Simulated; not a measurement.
## SnPbS2 (model structure): what the settings do to the optical spectrum

Aim: to see which settings the spectrum of SnPbS2 (model structure) depends on, and what each costs. The cell was made here by substitution or stacking, whether or not such a phase is known. The cell given below was relaxed beforehand with the program.

Calculated with an electronic-structure code; DFT, PBE, plane-wave PAW, default files, scalar-relativistic, independent-particle optical response without local fields.

### Step 1. The starting structure

The cell holds 4 atoms: 1 Pb, 1 Sn and 2 S. Its edges and angles: a = 4.282 Å, b = 4.171 Å, c = 29.726 Å, α = 90.0°, β = 90.0°, γ = 90.0°. The Sn of the upper face replaced by Pb in a single layer of SnS. Vacuum lies along c.

### Step 2. Spectrum

With the density converged, the vertical transitions are summed over the zone.

The input, input.yaml:

```yaml
crystal:
  lattice:
    - [4.2815169519, 0.0, 0.0]
    - [0.0, 4.1709550374, 0.0]
    - [0.0, 0.0, 29.726413722]
  atoms:
    - { symbol: Pb, position: [0.0349715254, 0.0, 0.3664538512] }
    - { symbol: Sn, position: [0.5097715866, 0.5, 0.2713164415] }
    - { symbol: S, position: [0.0850927567, 0.0, 0.2769058243] }
    - { symbol: S, position: [0.5683641312, 0.5, 0.3586318693] }
  periodic: [true, true, false]
kpoints:
  mp_grid: { grid: [6, 7, 1] }
scf:
  occupations: { method: fixed }
hamiltonian:
  xc: pbe
  pseudopotentials: { kind: paw }
output:
  optics:
    e_range: [0, 15]
    de: 0.05
    sigma: 0.15
    nscf_kmesh: { grid: [11, 11, 1] }
    bands: { spectra_wanted_up_to: 15 }
```

Command:

```sh
dft run input.yaml --threads 4 --pin off --max-ram 8192MiB --backend cpu --events-out ev --progress --plain --runs-dir out
```

Numbers of over 12 decimals in the logs are rounded to 6 here.

What it wrote:

```text
[...]
Crystal: 4 atoms, lattice volume = 530.855 Å³
Basis set: ecut = 420 eV, 10285 PW (Γ)
Bands: 24, of which v1, the nominal top of the filled ones, is band 20 counted from 1 (19 counted from 0)
[...]
Space group: Pm (ITA 6), of the structure as read, at distance tolerance 8.1e-5 Å
k-points: 16 of 42 (time reversal used)
[...]
preconditioner: auto → Resta (q_TF=auto, 1.773 Å⁻¹)  ε∞=1.5  [insulator: Δε(μ)=1.442 eV  Ē_g=11.905 eV  n_scr=52 (ndim 8)  ℏωp=8.8 eV  f_vac=0.760  ε∞_Penn≈1.5  vacuum switching on, ρ_ref=1.0e-2 e/Å³]
[...]
SCF 1 converged in 13 iterations: F = -19736.530621 eV  dr2 = 9.07e-13
[...]
SCF converged after 13 iterations
Free energy (F): -19736.530621 eV
[...]
Fermi energy:    -4.482430 eV
[...]
(head of the table of spectra)
# eps_inf(xx yy zz) = 3.724721 3.773303 2.293124
# eps_inf_bands = all
# eps_inf_summed_bands(xx yy zz) = 3.703987 3.752540 2.272387
# eps_inf_completed(xx yy zz) = 3.724721 3.773303 2.293124
# k_sum = mesh_cells
# eps2_relative_error = 0.0004
# eps_inf_relative_error = 0.0039
# f_sum_n_eff(xx yy zz) = 25.376481 25.372595 25.348155 of n_electrons = 40.000000
# f_sum_n_eff_momentum_only(xx yy zz) = 23.260231 23.258622 23.346954
# n_bands = 121
# n_bands_set_by = photon_energy
# valid_up_to_ev = 21.669016
# evaluated_top_ev = 46.000000
# all_electron_strengths = true
# band_completion = completed
# lanczos_steps = 6
# wanted_up_to_ev = 15.000000
# change_inside_cells = 0.0004 (estimated)
```

The job ended after 3.6 min (4 threads of Intel Xeon Platinum 8488C (Sapphire Rapids), shared host; peak memory 3 GiB; 11 min of CPU time).

Read-outs, printed or worked out from the files:

```
static polarisability along x                         : 6.445 Å
onset (0.5 % absorbance, or the direct gap if higher) : 1.595 eV
strongest absorbance peak                             : 3.185 eV
peak absorbance                                       : 22.50 %
least direct gap on the mesh                          : 1.595 eV
bands summed                                          : 121
spectra valid up to                                   : 21.67 eV
program's estimate of the k-sum error in Im epsilon   : 0.04 %
electrons in the f-sum                                : 25.38
```

The absorbance of the free sheet has structure finer than the step of the table below, so its rows give means over 0.5 eV, whole bins alone (the curve runs from 0 to 15 eV). Peaks (eV: height): E ∥ x 3.20: 22.5, 6.95: 8.61, 8.50: 9.01; E ∥ y 2.35: 15.7, 3.15: 21.1, 6.65: 9.23, 8.65: 8.49.

The absorbance of the free sheet by photon energy; means over each step:

```csv
photon energy (eV),E ∥ x (%),E ∥ y (%)
0.5,0,0
1.0,0.00229,1.9e-4
1.5,1.98,1.28
2.0,5.67,6.64
2.5,12.6,13.9
3.0,19.0,18.7
3.5,18.6,18.4
4.0,12.1,12.6
4.5,10.7,10.6
5.0,8.17,8.17
5.5,6.69,7.09
6.0,5.43,6.06
6.5,7.40,8.47
7.0,7.55,7.79
7.5,6.24,5.98
8.0,6.61,6.35
8.5,8.69,7.93
9.0,7.46,7.22
9.5,6.52,6.85
10.0,6.09,5.54
10.5,5.34,4.67
11.0,5.50,5.10
11.5,4.78,4.22
12.0,4.30,4.23
12.5,3.41,3.54
13.0,2.53,2.51
13.5,2.63,2.43
14.0,2.22,2.15
14.5,1.94,1.93
```

### Step 3. One more variant

In this try the input is made faulty on purpose, to show what that does.

Changes to input.yaml since step 2:

```diff
@@ -15,2 +15,3 @@
   occupations: { method: fixed }
+  max_iter: 60
 hamiltonian:
@@ -18,2 +19,3 @@
   pseudopotentials: { kind: paw }
+  hubbard: { sites: [{ species: Pb, l: p, u_eff: 20.0 }] }
 output:
```

What it wrote:

```text
Pb: projections on atomic orbitals take those of the free atom [Xe 4f14] 5d10 6s2 6p2, of charge +0.00 (hamiltonian.pseudopotentials.projection_atoms); the dataset's partial waves leave at most 2.1e-5 of an orbital's norm unspanned inside its sphere
Sn: projections on atomic orbitals take those of the free atom [Kr] 4d10 5s2 5p2, of charge +0.00 (hamiltonian.pseudopotentials.projection_atoms); the dataset's partial waves leave at most 5.0e-6 of an orbital's norm unspanned inside its sphere
S: projections on atomic orbitals take those of the free atom [Ne] 3s2 3p4, of charge +0.00 (hamiltonian.pseudopotentials.projection_atoms); the dataset's partial waves leave at most 1.6e-7 of an orbital's norm unspanned inside its sphere
Engine: dft, x86_64-unknown-linux-gnu
Pseudopotentials: kind: paw
Pseudopotential: Pb, paw, valence charge 14, recommended cutoff 420 eV (normal), Pb.paw
Pseudopotential: Sn, paw, valence charge 14, recommended cutoff 420 eV (normal), Sn.paw
Pseudopotential: S, paw, valence charge 6, recommended cutoff 420 eV (normal), S.paw
Functional definition: PBE
  parameter kappa = 0.804
  parameter beta = 0.066725
  exchange = pbe_x(kappa = kappa, mu = beta*pi^2/3)
  correlation = pbe_c(beta = beta)
Crystal: 4 atoms, lattice volume = 530.855 Å³
Basis set: ecut = 420 eV, 10285 PW (Γ)
Bands: 24, of which v1, the nominal top of the filled ones, is band 20 counted from 1 (19 counted from 0)
Symmetry: 2 space group operations
[... 1 set-up line left out ...]
k-points: 16 of 42 (time reversal used)
Non-local potential: Pb, projectors of the file, l = 0: 2, l = 1: 2, l = 2: 2, l = 3: 2
Non-local potential: Sn, projectors of the file, l = 0: 2, l = 1: 2, l = 2: 2, l = 3: 2
Non-local potential: S, projectors of the file, l = 0: 2, l = 1: 2, l = 2: 2
PAW form: soft (Blöchl's): semilocal exchange-correlation on the pseudo side does not see the compensation charge
PAW one-centre angular grid: Pb, 590 points (default); XC on 64 Gauss nodes
PAW one-centre angular grid: Sn, 590 points (default); XC on 64 Gauss nodes
PAW one-centre angular grid: S, 110 points (default); XC on 64 Gauss nodes
Initial density: superposition of atomic densities (neutral atoms: chi_scale 0, normalization atom)
Initial wavefunctions: pseudopotential atomic-orbital guess
Functional: x = pbe(κ = 0.804, μ = 0.219515), c = pbe(β = 0.066725)
SCF iter   1: F=—  HF=-19727.996544 eV  |F-HF|=—  |Δ(HF+E_count)|=         —  Δρ=2.28e-2  dr2=7.73e0  ethr=3.10e-3  ⟨swp⟩=7.4  Hψ=2003  notcnv=0  defer=29
preconditioner: auto → Resta (q_TF=auto, 1.773 Å⁻¹)  ε∞=1.4  [insulator: Δε(μ)=1.923 eV  Ē_g=15.580 eV  n_scr=52 (ndim 8)  ℏωp=10.2 eV  f_vac=0.744  ε∞_Penn≈1.4  vacuum switching on, ρ_ref=1.8e-2 e/Å³]
SCF iter   2: F=—  HF=-19727.416814 eV  |F-HF|=—  |Δ(HF+E_count)|=   5.80e-1  Δρ=9.91e-3  dr2=8.90e-1  ethr=3.10e-3  ⟨swp⟩=5.1  Hψ=1092  notcnv=0  defer=28
SCF iter   3: F=—  HF=-19727.956928 eV  |F-HF|=—  |Δ(HF+E_count)|=   5.40e-1  Δρ=5.73e-3  dr2=1.46e0  ethr=2.23e-3  ⟨swp⟩=4.6  Hψ=989  notcnv=0  defer=27
SCF iter   4: F=—  HF=-19728.064908 eV  |F-HF|=—  |Δ(HF+E_count)|=   1.08e-1  Δρ=3.63e-3  dr2=8.83e-1  ethr=2.23e-3  ⟨swp⟩=5.6  Hψ=1015  notcnv=0  defer=31
SCF iter   5: F=—  HF=-19728.024564 eV  |F-HF|=—  |Δ(HF+E_count)|=   4.03e-2  Δρ=1.43e-3  dr2=5.45e-2  ethr=2.21e-3  ⟨swp⟩=3.1  Hψ=622  notcnv=0  defer=29
SCF iter   6: F=—  HF=-19728.036593 eV  |F-HF|=—  |Δ(HF+E_count)|=   1.20e-2  Δρ=3.70e-4  dr2=1.27e-3  ethr=1.36e-4  ⟨swp⟩=3.9  Hψ=740  notcnv=0  defer=32
SCF iter   7: F=—  HF=-19728.037503 eV  |F-HF|=—  |Δ(HF+E_count)|=   9.10e-4  Δρ=1.63e-4  dr2=2.12e-4  ethr=3.18e-6  ⟨swp⟩=5.0  Hψ=944  notcnv=0  defer=32
SCF iter   8: F=—  HF=-19728.037490 eV  |F-HF|=—  |Δ(HF+E_count)|=   1.34e-5  Δρ=4.84e-5  dr2=1.14e-5  ethr=5.30e-7  ⟨swp⟩=2.4  Hψ=727  notcnv=0  defer=32
SCF iter   9: F=—  HF=-19728.037497 eV  |F-HF|=—  |Δ(HF+E_count)|=   6.83e-6  Δρ=1.12e-5  dr2=1.19e-6  ethr=2.84e-8  ⟨swp⟩=3.1  Hψ=855  notcnv=0  defer=32
SCF iter  10: F=—  HF=-19728.037480 eV  |F-HF|=—  |Δ(HF+E_count)|=   1.73e-5  Δρ=3.80e-6  dr2=1.33e-7  ethr=2.97e-9  ⟨swp⟩=3.0  Hψ=817  notcnv=0  defer=32
SCF iter  11: F=—  HF=-19728.037480 eV  |F-HF|=—  |Δ(HF+E_count)|=   3.59e-8  Δρ=1.68e-6  dr2=3.37e-8  ethr=3.33e-10  ⟨swp⟩=2.9  Hψ=794  notcnv=0  defer=32
SCF iter  12: F=—  HF=-19728.037480 eV  |F-HF|=—  |Δ(HF+E_count)|=   3.03e-9  Δρ=4.22e-7  dr2=3.24e-9  ethr=8.42e-11  ⟨swp⟩=2.8  Hψ=764  notcnv=0  defer=32
SCF iter  13: F=—  HF=-19728.037480 eV  |F-HF|=—  |Δ(HF+E_count)|=   1.73e-9  Δρ=2.62e-7  dr2=3.53e-9  ethr=8.10e-12  ⟨swp⟩=3.8  Hψ=933  notcnv=0  defer=32
SCF iter  14: F=—  HF=-19728.037480 eV  |F-HF|=—  |Δ(HF+E_count)|=  3.09e-10  Δρ=1.26e-7  dr2=1.70e-10  ethr=8.10e-12  ⟨swp⟩=2.0  Hψ=461  notcnv=0  defer=32
SCF iter  15: F=—  HF=-19728.037480 eV  |F-HF|=—  |Δ(HF+E_count)|=  1.82e-11  Δρ=3.41e-8  dr2=1.49e-11  ethr=1.00e-12  ⟨swp⟩=2.8  Hψ=619  notcnv=0  defer=32
SCF iter  16: F=-19728.037480 eV  HF=-19728.037480 eV  |F-HF|=7.28e-12  |Δ(HF+E_count)|=  1.82e-11  Δρ=1.50e-8  dr2=2.24e-12  ethr=1.00e-12  ⟨swp⟩=18.0  Hψ=3127  notcnv=0
SCF 1 converged in 16 iterations: F = -19728.037480 eV  dr2 = 2.24e-12
[...]
NSCF: frozen V_eff on 36 k-points
```

The job ended after 5.2 min (4 threads; peak memory 2.8 GiB).

The run was cut off at the time limit after its SCF cycle had converged; no result of it is taken.

The fault put into the input: an enormous or negative U (hamiltonian.hubbard).

The cure is to go back to the base run's input.

### Step 4. Second-order susceptibility

The static χ(2) follows from first-order wave functions by the 2n+1 theorem, local fields included.

This step: DFT, PBE, plane-wave PAW, default files, scalar-relativistic, static second-order response by perturbation theory.

input.yaml, the sections that differ from step 3:

```yaml
scf:
  occupations: { method: fixed }
hamiltonian:
  xc: pbe
  pseudopotentials: { kind: paw }
dielectric:
  raman: true
# crystal, kpoints: as in step 3
# output: removed
```

What it wrote:

```text
[... 10 set-up lines left out ...]
Crystal: 4 atoms, lattice volume = 530.855 Å³
Basis set: ecut = 420 eV, 10285 PW (Γ), exchange–correlation on 60×60×400 points (8 copies of the dense FFT grid, shifted against one another)
Bands: 24, of which v1, the nominal top of the filled ones, is band 20 counted from 1 (19 counted from 0)
[... 1 set-up line left out ...]
k-points: 22 of 42 (irreducible under 1 space group operation, time reversal used)
[... 7 set-up lines left out ...]
Initial density: superposition of atomic densities (neutral atoms: chi_scale 0, normalization atom), corrected by the library's trained network
[... 2 set-up lines left out ...]
SCF iter   1: F=—  HF=-19736.535373 eV  |F-HF|=—  |Δ(HF+E_count)|=         —  Δρ=1.00e-3  dr2=3.75e-2  ethr=1.77e-3  ⟨swp⟩=7.7  Hψ=2932  notcnv=0  defer=44
preconditioner: auto → Resta (q_TF=auto, 1.773 Å⁻¹)  ε∞=1.5  [insulator: Δε(μ)=1.442 eV  Ē_g=11.905 eV  n_scr=52 (ndim 8)  ℏωp=8.8 eV  f_vac=0.760  ε∞_Penn≈1.5  vacuum switching on, ρ_ref=1.0e-2 e/Å³]
SCF iter   2: F=—  HF=-19736.542143 eV  |F-HF|=—  |Δ(HF+E_count)|=   6.77e-3  Δρ=1.29e-3  dr2=1.01e-1  ethr=9.38e-5  ⟨swp⟩=5.6  Hψ=1454  notcnv=0  defer=44
SCF iter   3: F=—  HF=-19736.530566 eV  |F-HF|=—  |Δ(HF+E_count)|=   1.16e-2  Δρ=3.00e-4  dr2=2.34e-3  ethr=9.38e-5  ⟨swp⟩=4.5  Hψ=803  notcnv=0  defer=44
SCF iter   4: F=—  HF=-19736.530558 eV  |F-HF|=—  |Δ(HF+E_count)|=   8.00e-6  Δρ=1.30e-4  dr2=1.45e-4  ethr=5.85e-6  ⟨swp⟩=4.0  Hψ=1209  notcnv=0  defer=44
SCF iter   5: F=—  HF=-19736.530563 eV  |F-HF|=—  |Δ(HF+E_count)|=   5.54e-6  Δρ=4.31e-5  dr2=8.77e-6  ethr=3.63e-7  ⟨swp⟩=3.6  Hψ=1328  notcnv=0  defer=44
SCF iter   6: F=—  HF=-19736.530565 eV  |F-HF|=—  |Δ(HF+E_count)|=   2.44e-6  Δρ=1.40e-5  dr2=2.05e-6  ethr=2.19e-8  ⟨swp⟩=2.4  Hψ=1000  notcnv=0  defer=44
SCF iter   7: F=—  HF=-19736.530544 eV  |F-HF|=—  |Δ(HF+E_count)|=   2.14e-5  Δρ=5.29e-6  dr2=3.52e-7  ethr=5.12e-9  ⟨swp⟩=3.7  Hψ=1154  notcnv=0  defer=44
SCF iter   8: F=—  HF=-19736.530544 eV  |F-HF|=—  |Δ(HF+E_count)|=   1.77e-8  Δρ=1.41e-6  dr2=1.13e-8  ethr=8.80e-10  ⟨swp⟩=3.4  Hψ=1130  notcnv=0  defer=44
SCF iter   9: F=—  HF=-19736.530544 eV  |F-HF|=—  |Δ(HF+E_count)|=   1.81e-8  Δρ=5.09e-7  dr2=1.47e-9  ethr=2.83e-11  ⟨swp⟩=3.2  Hψ=1063  notcnv=0  defer=44
SCF iter  10: F=—  HF=-19736.530544 eV  |F-HF|=—  |Δ(HF+E_count)|=   3.69e-9  Δρ=1.44e-7  dr2=1.07e-10  ethr=3.66e-12  ⟨swp⟩=3.0  Hψ=1108  notcnv=0  defer=44
SCF iter  11: F=-19736.530544 eV  HF=-19736.530544 eV  |F-HF|=1.46e-11  |Δ(HF+E_count)|=  5.09e-10  Δρ=3.00e-8  dr2=5.10e-12  ethr=1.00e-12  ⟨swp⟩=12.8  Hψ=2467  notcnv=0
SCF 1 converged in 11 iterations: F = -19736.530544 eV  dr2 = 5.10e-12
[...]
NSCF: frozen V_eff on 2 k-points
DFPT response loops at Γ: preconditioner auto → none (the input reference at scf.mixing.eps_inf says where Resta's filter doesn't serve); β = 0.50; Broyden in place of MSR1
── the response to a field inside a basis, on 12×12×2 k-points: an SCF that follows is theirs, and a resumed run solves both again ──
Bands: 21, of which v1, the nominal top of the filled ones, is band 20 counted from 1 (19 counted from 0)
k-points: 72 of 288 (time reversal used)
[...]
Eigensolver: Dense (72 Hₖ)
[...]
SCF 1 converged in 7 iterations: F = -19736.519713 eV  dr2 = 9.42e-11
DFPT response loops at Γ: mixed as the last ones told, above
DFPT response loops at Γ: mixed as the last ones told, above
```

The job ended after 25 min (4 threads; peak memory 2.9 GiB).

The run was cut off at the time limit after its SCF cycle had converged; no result of it is taken.

### Step 5. What came out

```
static polarisability along x                         : 6.45 Å
onset (0.5 % absorbance, or the direct gap if higher) : 1.60 eV
strongest absorbance peak                             : 3.18 eV
peak absorbance                                       : 22.5 %
```

Lines 0.15 eV wide carry a tail of absorption under the direct gap, past the threshold already at 1.39 eV. Excitons and phonon-assisted transitions are missing, and so are local fields; PBE gaps are as a rule too small, which pulls the onset down and the polarisability up, while the missing spin-orbit coupling works the other way with such heavy atoms. In the base run ε includes the program's bounded estimate of what the bands above those summed add. Spin-orbit coupling is left out although heavy atoms are present. In the base run the cell is 29.7 Å high, and the in-plane polarisability is (ε − 1) times that height over 4π; a run in another cell uses its own height. Besides steps told in other documents, this task had 2 steps that ran out of time; those not told in a step above aren't shown.

[Logs are printed without paths, hosts, clocks, repeated set-up lines and the standing remarks that a program may print on its own settings, such as how far it seeks lower states.]

[Hosts, paths, dates, database ids (printed as entryN), source tags and the programs' standing remarks are cut or masked in the printed files.]
